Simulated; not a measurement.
# AgBr: optical spectrum from first principles

Aim: the dielectric function of AgBr, and the optical constants that follow from it. The cell comes from an older database entry, whose edges can differ from later determinations, mostly by under a per cent.

Main program and level: unnamed code; DFT, PBE, plane-wave PAW, default files, scalar-relativistic, independent-particle optical response without local fields.

Most raw output is cut from this account.

The database entry behind the starting cell differs from later determinations by our own check (about 0.6 % short of the room-temperature cell), so it need not match the best structure at ambient conditions.

## (1) The structure

It takes space group Fm-3m (No. 225, cubic). Conventional cell: a = 5.740 Å, b = 5.740 Å, c = 5.740 Å, α = 90.00°, β = 90.00°, γ = 90.00°. Nearest to Ag lie 6 Br at 2.87 Å. Nearest to Br lie 6 Ag at 2.87 Å. Farther neighbours and most contacts between anions are not listed.

Structure file:

```cif
data_structure
_symmetry_space_group_name_H-M 'Fm-3m'
_symmetry_Int_Tables_number 225
_cell_length_a 5.7403
_cell_length_b 5.7403
_cell_length_c 5.7403
_cell_angle_alpha 90.000
_cell_angle_beta 90.000
_cell_angle_gamma 90.000
_cell_volume 189.15
loop_
_atom_site_label
_atom_site_type_symbol
_atom_site_symmetry_multiplicity
_atom_site_Wyckoff_symbol
_atom_site_fract_x
_atom_site_fract_y
_atom_site_fract_z
_atom_site_occupancy
Ag1 Ag 4 a 0.00000 0.00000 0.00000 1
Br1 Br 4 b 0.50000 0.00000 0.00000 1
```

## (2) Ground state and bands

The self-consistent density comes first; it also tells whether there is a gap, which decides the occupations and the need for a Drude term.

This step: DFT, PBE, plane-wave PAW, default files, scalar-relativistic, ground state.

Input file input.yaml:

```yaml
crystal:
  lattice:
    - [0.0, 2.87015, 2.87015]
    - [2.87015, 0.0, 2.87015]
    - [2.87015, 2.87015, 0.0]
  atoms:
    - { symbol: Ag, position: [0.0, 0.0, 0.0] }
    - { symbol: Br, position: [0.5, 0.5, 0.5] }
kpoints:
  mp_grid: { grid: [7, 7, 7] }
  band_path:
    path:
      - [[0.0, 0.0, 0.0], [0.5, 0.0, 0.5], [0.5, 0.25, 0.75], [0.375, 0.375, 0.75], [0.0, 0.0, 0.0], [0.5, 0.5, 0.5], [0.625, 0.25, 0.625], [0.5, 0.25, 0.75], [0.5, 0.5, 0.5], [0.375, 0.375, 0.75]]
      - [[0.625, 0.25, 0.625], [0.5, 0.0, 0.5]]
    npoints: 7
scf:
  occupations: { method: fermi_dirac, width: 0.05 }
  n_extra_bands: 6
hamiltonian:
  xc: pbe
  pseudopotentials: { kind: paw }
output:
  forces: true
  stress: true
  populations: true
  write_bands: true
  write_density: true
  write_potential: true
  elf: true
  volumetric_format: npy
```

Launch:

```sh
dft run input.yaml --threads 2 --pin off --max-ram 5120MiB --backend cpu --events-out ev --progress --plain --runs-dir out
```

Run time: 1.4 s. Hardware: 2 threads of Arm Neoverse V2, shared host; peak memory 0.3 GiB; 2.6 s of CPU time.

Numbers from this step:

* free energy: -10374.3486 eV
* Fermi energy: 8.598 eV
* gap by band count: 0.7453 eV
* electrons: 26
* symmetry operations: 48
* pressure: 2.328 GPa
* volume: 47.29 Å³
* gap on the path: 0.6722 eV
* least direct gap on the path: 2.607 eV

There is a gap, 0.67 eV on the path, so no carriers' term is needed. The cell is left with a pressure of 2.3 GPa, as it stands unrelaxed at this level.

Electronic bands along the path, in eV, zero at the Fermi level; v1 is the highest filled band, c1 the lowest empty one:

```
          point     v4     v3     v2     v1    c1    c2    c3     c4
              Γ  -3.19  -2.32  -2.32  -2.32  0.28  9.53  9.53   9.53
0.43 of the way  -3.13  -2.22  -2.22  -2.03  2.72  6.54  7.68   9.00
              X  -3.03  -2.78  -2.78  -2.67  1.21  6.67  8.68  10.66
0.43 of the way  -2.78  -2.78  -2.73  -2.25  1.85  6.73  8.30   9.12
              W  -2.76  -2.68  -2.68  -1.92  3.40  6.76  7.29   7.29
0.43 of the way  -2.80  -2.64  -2.52  -1.82  3.07  6.58  7.62   7.68
              K  -2.83  -2.61  -2.41  -1.60  2.58  6.44  7.85   8.79
0.43 of the way  -2.92  -2.42  -2.21  -0.49  3.92  5.51  6.99   7.21
              Γ  -3.19  -2.32  -2.32  -2.32  0.28  9.53  9.53   9.53
0.43 of the way  -3.07  -2.72  -1.35  -1.35  2.12  7.11  8.23   8.23
              L  -2.88  -2.54  -0.39  -0.39  3.35  6.21  6.38   6.38
0.43 of the way  -2.87  -2.57  -1.20  -0.70  4.08  4.80  7.02   7.50
              U  -2.83  -2.61  -2.41  -1.60  2.58  6.44  7.85   8.79
0.57 of the way  -2.80  -2.64  -2.52  -1.82  3.07  6.58  7.62   7.68
              W  -2.76  -2.68  -2.68  -1.92  3.40  6.76  7.29   7.29
0.43 of the way  -2.87  -2.60  -1.81  -1.17  3.91  5.16  7.50   7.64
              L  -2.88  -2.54  -0.39  -0.39  3.35  6.21  6.38   6.38
0.43 of the way  -2.87  -2.57  -1.20  -0.70  4.08  4.80  7.02   7.50
              K  -2.83  -2.61  -2.41  -1.60  2.58  6.44  7.85   8.79
      jump to U  -2.83  -2.61  -2.41  -1.60  2.58  6.44  7.85   8.79
0.57 of the way  -2.79  -2.74  -2.55  -2.49  1.52  6.68  8.48  10.17
              X  -3.03  -2.78  -2.78  -2.67  1.21  6.67  8.68  10.66
```

Valence density in the ac plane of the conventional cell at fractional y = 0.000, with atoms of Ag and Br within 0.2 Å of it. It is the smooth field of the valence electrons, not physical close to the nuclei.

Ten steps, logarithmic in the rise over the least value, from '_' (0 e/Å³) to '@' (18 e/Å³), each cell a mean:
```
@@%%==....::==--::----::..--**@@
##++--....::--====--::..__..==**
--::..____..::::--::..______..--
....________........__________..
::....______....::..________..::
----::..__..--==++==..____..::--
--==--....::++%%%%##==....::----
..----::..--##@@@@%%++::..--==::
::----::..--**@@@@%%==....::==--
==--::..__..==**##++--....::--==
--::..______..----::..____..::::
....__________......________....
::..________..::::....______....
++==..____..::------::..__..--==
%%##==....::------==--....::++%%
@@%%++::..--==::..----::..--##@@
```

ELF in the ac plane of the conventional cell at fractional y = 0.000, with atoms of Ag and Br within 0.2 Å of it. It is the smooth field of the valence electrons, not physical close to the nuclei.

Values, 16 rows by 16 columns, each cell a mean:
```
0.72 0.59 0.37 0.16 0.35 0.78 0.72 0.23 0.11 0.50 0.84 0.58 0.18 0.25 0.50 0.68
0.53 0.43 0.25 0.13 0.29 0.69 0.83 0.72 0.68 0.82 0.80 0.49 0.15 0.18 0.36 0.50
0.27 0.21 0.13 0.09 0.17 0.47 0.69 0.78 0.79 0.75 0.60 0.29 0.09 0.11 0.18 0.25
0.18 0.17 0.12 0.07 0.07 0.17 0.29 0.35 0.36 0.32 0.22 0.10 0.06 0.09 0.15 0.18
0.60 0.55 0.40 0.18 0.07 0.09 0.13 0.16 0.17 0.15 0.11 0.07 0.10 0.29 0.49 0.58
0.83 0.82 0.72 0.40 0.12 0.13 0.25 0.37 0.40 0.32 0.19 0.11 0.22 0.60 0.80 0.84
0.38 0.67 0.82 0.55 0.17 0.21 0.43 0.59 0.63 0.52 0.32 0.15 0.32 0.75 0.82 0.50
0.03 0.38 0.83 0.60 0.18 0.27 0.53 0.72 0.79 0.63 0.40 0.17 0.36 0.79 0.68 0.11
0.11 0.50 0.84 0.58 0.18 0.25 0.50 0.68 0.72 0.59 0.37 0.16 0.35 0.78 0.72 0.23
0.68 0.82 0.80 0.49 0.15 0.18 0.36 0.50 0.53 0.43 0.25 0.13 0.29 0.69 0.83 0.72
0.79 0.75 0.60 0.29 0.09 0.11 0.18 0.25 0.27 0.21 0.13 0.09 0.17 0.47 0.69 0.78
0.36 0.32 0.22 0.10 0.06 0.09 0.15 0.18 0.18 0.17 0.12 0.07 0.07 0.17 0.29 0.35
0.17 0.15 0.11 0.07 0.10 0.29 0.49 0.58 0.60 0.55 0.40 0.18 0.07 0.09 0.13 0.16
0.40 0.32 0.19 0.11 0.22 0.60 0.80 0.84 0.83 0.82 0.72 0.40 0.12 0.13 0.25 0.37
0.63 0.52 0.32 0.15 0.32 0.75 0.82 0.50 0.38 0.67 0.82 0.55 0.17 0.21 0.43 0.59
0.79 0.63 0.40 0.17 0.36 0.79 0.68 0.11 0.03 0.38 0.83 0.60 0.18 0.27 0.53 0.72
```

## (3) Spectrum

The spectrum is a sum over vertical transitions between filled and empty bands at the fixed density, so many empty bands are needed.

This step: DFT, PBE, plane-wave PAW, default files, scalar-relativistic, independent-particle optical response without local fields.

input.yaml, the sections that differ from step 2:

```yaml
kpoints:
  mp_grid: { grid: [7, 7, 7] }
scf:
  occupations: { method: fixed }
output:
  optics:
    e_range: [0, 40]
    de: 0.05
    sigma: 0.1
    nscf_kmesh: { grid: [9, 9, 9] }
    bands: auto
# crystal, hamiltonian: as in step 2
```

The job ended after 19 s (2 threads; peak memory 0.62 GiB).

Read-outs, printed or worked out from the files:

* electronic dielectric constant ε∞, mean over x, y and z (by symmetry where fewer were run): 6.407
* absorption onset, first axis (α over 10⁴ cm⁻¹, or the direct gap if that lies higher): 2.607 eV
* main peak of Im epsilon, first axis: 4.493 eV
* photocurrent from vertical transitions in a film 500 nm thick on a perfect mirror (two passes), AM1.5G, no front reflection, all carriers collected: 4.934 mA/cm²
* least direct gap on the mesh: 2.607 eV
* bands summed: 60
* spectra valid up to: 48.31 eV
* program's estimate of the k-sum error in Im epsilon: 0.12 %
* electrons in the f-sum: 20.12

The Im ε, any direction has structure finer than the step of the table below, so its rows give means over 1 eV, whole bins alone (the curve runs from 0 to 40 eV). Peaks (eV: height): 4.5: 13.3, 7.8: 5.49.

Im ε, any direction against photon energy; means over each step:

```
photon energy (eV)  Im ε, any direction
                 1                    0
                 2              0.00309
                 3                 2.07
                 4                 8.17
                 5                 8.10
                 6                 4.59
                 7                 3.72
                 8                 5.05
                 9                 3.90
                10                 3.93
                11                 2.95
                12                 2.14
                13                 1.11
                14                 1.00
                15                 1.09
                16                 1.09
                17                0.985
                18                 1.06
                19                 1.01
                20                0.792
                21                0.699
                22                0.581
                23                0.545
                24                0.612
                25                0.552
                26                0.495
                27                0.545
                28                0.541
                29                0.564
                30                0.626
                31                0.563
                32                0.544
                33                0.478
                34                0.355
                35                0.310
                36                0.306
                37                0.322
                38                0.347
                39                0.398
```

The Re ε, any direction by photon energy:

photon energy (eV), Re ε, any direction and a bar from the least value:
```
        0        6.4 ##################
        1        6.6 ##################
        2        7.5 ####################
        3        9.6 #########################
        4       11.9 ##############################
        5       -1.8 
        6        1.5 #######
        7        2.3 #########
        8        1.2 ######
        9        0.9 ######
       10        0.7 #####
       11       -0.4 ###
       12       -0.7 ##
       13       -0.3 ###
       14        0.2 ####
       15        0.5 #####
       16        0.3 #####
       17        0.6 #####
       18        0.3 #####
       19        0.4 #####
       20        0.4 #####
       21        0.4 #####
       22        0.5 #####
       23        0.6 #####
       24        0.7 ######
       25        0.6 #####
       26        0.7 #####
       27        0.8 ######
       28        0.8 ######
       29        0.8 ######
       30        0.7 #####
       31        0.7 #####
       32        0.6 #####
       33        0.6 #####
       34        0.6 #####
       35        0.7 #####
       36        0.7 ######
       37        0.8 ######
       38        0.8 ######
       39        0.8 ######
       40        0.7 #####
```

Table of refractive index n and extinction k by photon energy:

```
photon energy (eV)      n      k
                 0   2.53      0
                 1   2.57      0
                 2   2.74      0
                 3   3.11  0.370
                 4   3.64   1.17
                 5   1.85   2.28
                 6   1.84   1.38
                 7   1.81  0.998
                 8   1.83   1.47
                 9   1.50   1.17
                10   1.51   1.27
                11   1.14   1.31
                12  0.934   1.25
                13  0.624  0.850
                14  0.790  0.647
                15  0.918  0.592
                16  0.854  0.675
                17  0.932  0.507
                18  0.848  0.642
                19  0.836  0.563
                20  0.782  0.501
                21  0.791  0.444
                22  0.783  0.370
                23  0.864  0.315
                24  0.932  0.351
                25  0.819  0.318
                26  0.887  0.283
                27  0.949  0.310
                28  0.917  0.298
                29  0.939  0.295
                30  0.904  0.364
                31  0.894  0.323
                32  0.856  0.318
                33  0.824  0.279
                34  0.787  0.218
                35  0.844  0.180
                36  0.877  0.177
                37  0.902  0.177
                38  0.920  0.189
                39  0.923  0.217
                40  0.863  0.253
```

Values under 1 per cm are given as 1. Table of absorption coefficient, any direction by photon energy:

photon energy (eV), log10 absorption coefficient, any direction (1/cm) and a bar:
```
     0.00        0.0 
     1.00        0.0 
     2.00        0.0 
     3.00        5.1 #########################
     4.00        5.7 ############################
     5.00        6.1 #############################
     6.00        5.9 #############################
     7.00        5.8 ############################
     8.00        6.1 #############################
     9.00        6.0 #############################
    10.00        6.1 ##############################
    11.00        6.2 ##############################
    12.00        6.2 ##############################
    13.00        6.0 #############################
    14.00        6.0 #############################
    15.00        6.0 #############################
    16.00        6.0 #############################
    17.00        5.9 #############################
    18.00        6.1 #############################
    19.00        6.0 #############################
    20.00        6.0 #############################
    21.00        6.0 #############################
    22.00        5.9 #############################
    23.00        5.9 ############################
    24.00        5.9 #############################
    25.00        5.9 #############################
    26.00        5.9 #############################
    27.00        5.9 #############################
    28.00        5.9 #############################
    29.00        5.9 #############################
    30.00        6.0 #############################
    31.00        6.0 #############################
    32.00        6.0 #############################
    33.00        6.0 #############################
    34.00        5.9 #############################
    35.00        5.8 ############################
    36.00        5.8 ############################
    37.00        5.8 ############################
    38.00        5.9 ############################
    39.00        5.9 #############################
    40.00        6.0 #############################
```

The loss function −Im 1/ε at q → 0, any direction has structure finer than the step of the table below, so its rows give means over 1 eV, whole bins alone (the curve runs from 0 to 40 eV). Peaks (eV: height): 13.6: 1.01, 16.2: 0.923, 18.2: 0.946, 20.1: 1.07, 24.9: 0.906, 33.6: 0.893.

Loss function −Im 1/ε at q → 0, any direction against energy loss; means over each step:

energy loss (eV), loss function −Im 1/ε at q → 0, any direction and a bar:
```
        2       0.00 
        3       0.02 #
        4       0.04 #
        5       0.14 ####
        6       0.19 ######
        7       0.20 ######
        8       0.18 #####
        9       0.25 #######
       10       0.25 #######
       11       0.32 #########
       12       0.40 ############
       13       0.80 #######################
       14       0.96 ############################
       15       0.79 #######################
       16       0.83 ########################
       17       0.76 ######################
       18       0.80 #######################
       19       0.84 ########################
       20       1.03 ##############################
       21       1.02 ##############################
       22       0.98 #############################
       23       0.77 ######################
       24       0.70 ####################
       25       0.80 #######################
       26       0.66 ###################
       27       0.60 ##################
       28       0.63 ##################
       29       0.59 #################
       30       0.71 #####################
       31       0.73 #####################
       32       0.78 #######################
       33       0.83 ########################
       34       0.76 ######################
       35       0.55 ################
       36       0.49 ##############
       37       0.46 #############
       38       0.46 #############
       39       0.50 ##############
```

At chosen wavelengths:

```
wavelength (nm)     n      k  R (%)        1/α
           1550  2.56  0.000   19.2  over 1 mm
           1064  2.59  0.000   19.6  over 1 mm
            800  2.64  0.000   20.3  over 1 mm
            633  2.73  0.000   21.5  over 1 mm
            532  2.87  0.000   23.4     582 µm
            308  3.63  1.232   36.7      20 nm
            193  1.66  1.218   22.4      13 nm
```

Rows near the edge hang on the gap, which this functional as a rule makes too small, and phonon-assisted absorption is left out.

A film 1 µm thick would pass 59 % of daylight and look yellow in transmission (x = 0.428, y = 0.514). A larger true gap would move the edge to shorter wavelengths and change the colour.

The f-sum over the summed bands holds 20.1 of the cell's 26 electrons outside the frozen cores, 10 of which lie in bands more than 12 eV below the Fermi level, whose transitions come at higher energies. Up to 40 eV the strength has a mean oscillator energy of 9.3 eV, well above the main peak, so higher transitions carry much of it.

## (4) Static response with local fields

Perturbation theory gives the static response with local fields and the functional's kernel, and it needs no empty bands.

This step: DFT, PBE, plane-wave PAW, default files, scalar-relativistic, static field response by perturbation theory with local fields.

input.yaml, the sections that differ from step 3:

```yaml
dielectric: {}
# crystal, kpoints, scf, hamiltonian: as in step 3
# output: removed
```

The job ended after 20 s (2 threads; peak memory 0.46 GiB).

Numbers from this step:

| Property | Result |
| --- | --- |
| electronic dielectric constant ε∞, mean over x, y and z (by symmetry where fewer were run) | 6.129 |

ε∞ with local fields:

```
6.13 0.00 0.00
0.00 6.13 0.00
0.00 0.00 6.13
```

Diagonal elements. Born, by row:

```
atom  Z*xx (e)  Z*yy (e)  Z*zz (e)
 Ag1      1.52      1.52      1.52
 Br2     -1.52     -1.52     -1.52
```

Mean Born charges are Ag +1.52 and Br -1.52, against formal valences of +1 and -1. That of Ag exceeds its valence by 52 %, the mark of charge moving along hybridised bonds as the atoms shift.

## (5) What came out

- gap on the path: 0.672 eV
- least direct gap on the path: 2.61 eV
- electronic dielectric constant ε∞, mean over x, y and z (by symmetry where fewer were run) (independent particles): 6.41
- absorption onset, first axis (α over 10⁴ cm⁻¹, or the direct gap if that lies higher): 2.61 eV
- main peak of Im epsilon, first axis: 4.49 eV
- photocurrent from vertical transitions in a film 500 nm thick on a perfect mirror (two passes), AM1.5G, no front reflection, all carriers collected: 4.93 mA/cm²
- electronic dielectric constant ε∞, mean over x, y and z (by symmetry where fewer were run) (static response with local fields): 6.13

What this shows: At this level (PBE, independent particles) AgBr has ε∞ = 6.41 (6.13 with local fields) and n = 2.56 at 1550 nm; absorption sets in near 2.6 eV, and Im ε peaks at 4.5 eV. The gap is indirect (0.67 eV), so absorption without phonons can begin only at the direct gap of 2.61 eV. Lines 0.1 eV wide carry a tail of absorption under the direct gap, past the threshold already at 2.54 eV. Absorption passes 10⁴ cm⁻¹ from the direct gap on, 2.61 eV, inside the visible range. Distinct maxima of Im ε, read by a parabola through the highest points, lie at 4.49 eV (13), 5.92 eV (5.2), 7.83 eV (5.5) and 10.30 eV (4.4). The f-sum over the summed bands holds 20.1 of the cell's 26 electrons outside the frozen cores, 10 of which lie in bands more than 12 eV below the Fermi level, whose transitions come at higher energies. Up to 40 eV the strength has a mean oscillator energy of 9.3 eV, well above the main peak, so higher transitions carry much of it. A film 1 µm thick would pass 59 % of daylight and look yellow in transmission (x = 0.428, y = 0.514). A larger true gap would move the edge to shorter wavelengths and change the colour. With local fields and the functional's kernel the static response is 6.13 against 6.41 for independent particles (-4 %). In the base spectrum excitons and phonon-assisted transitions are missing, and so are local fields; PBE gaps are as a rule too small, which pulls the onset down and ε∞ up. In the base run ε includes the program's bounded estimate of what the bands above those summed add.

[Logs are printed without paths, hosts, clocks, repeated set-up lines and the standing remarks that a program may print on its own settings, such as how far it seeks lower states.]

[Hosts, paths, dates, database ids (printed as entryN), source tags and the programs' standing remarks are cut or masked in the printed files.]
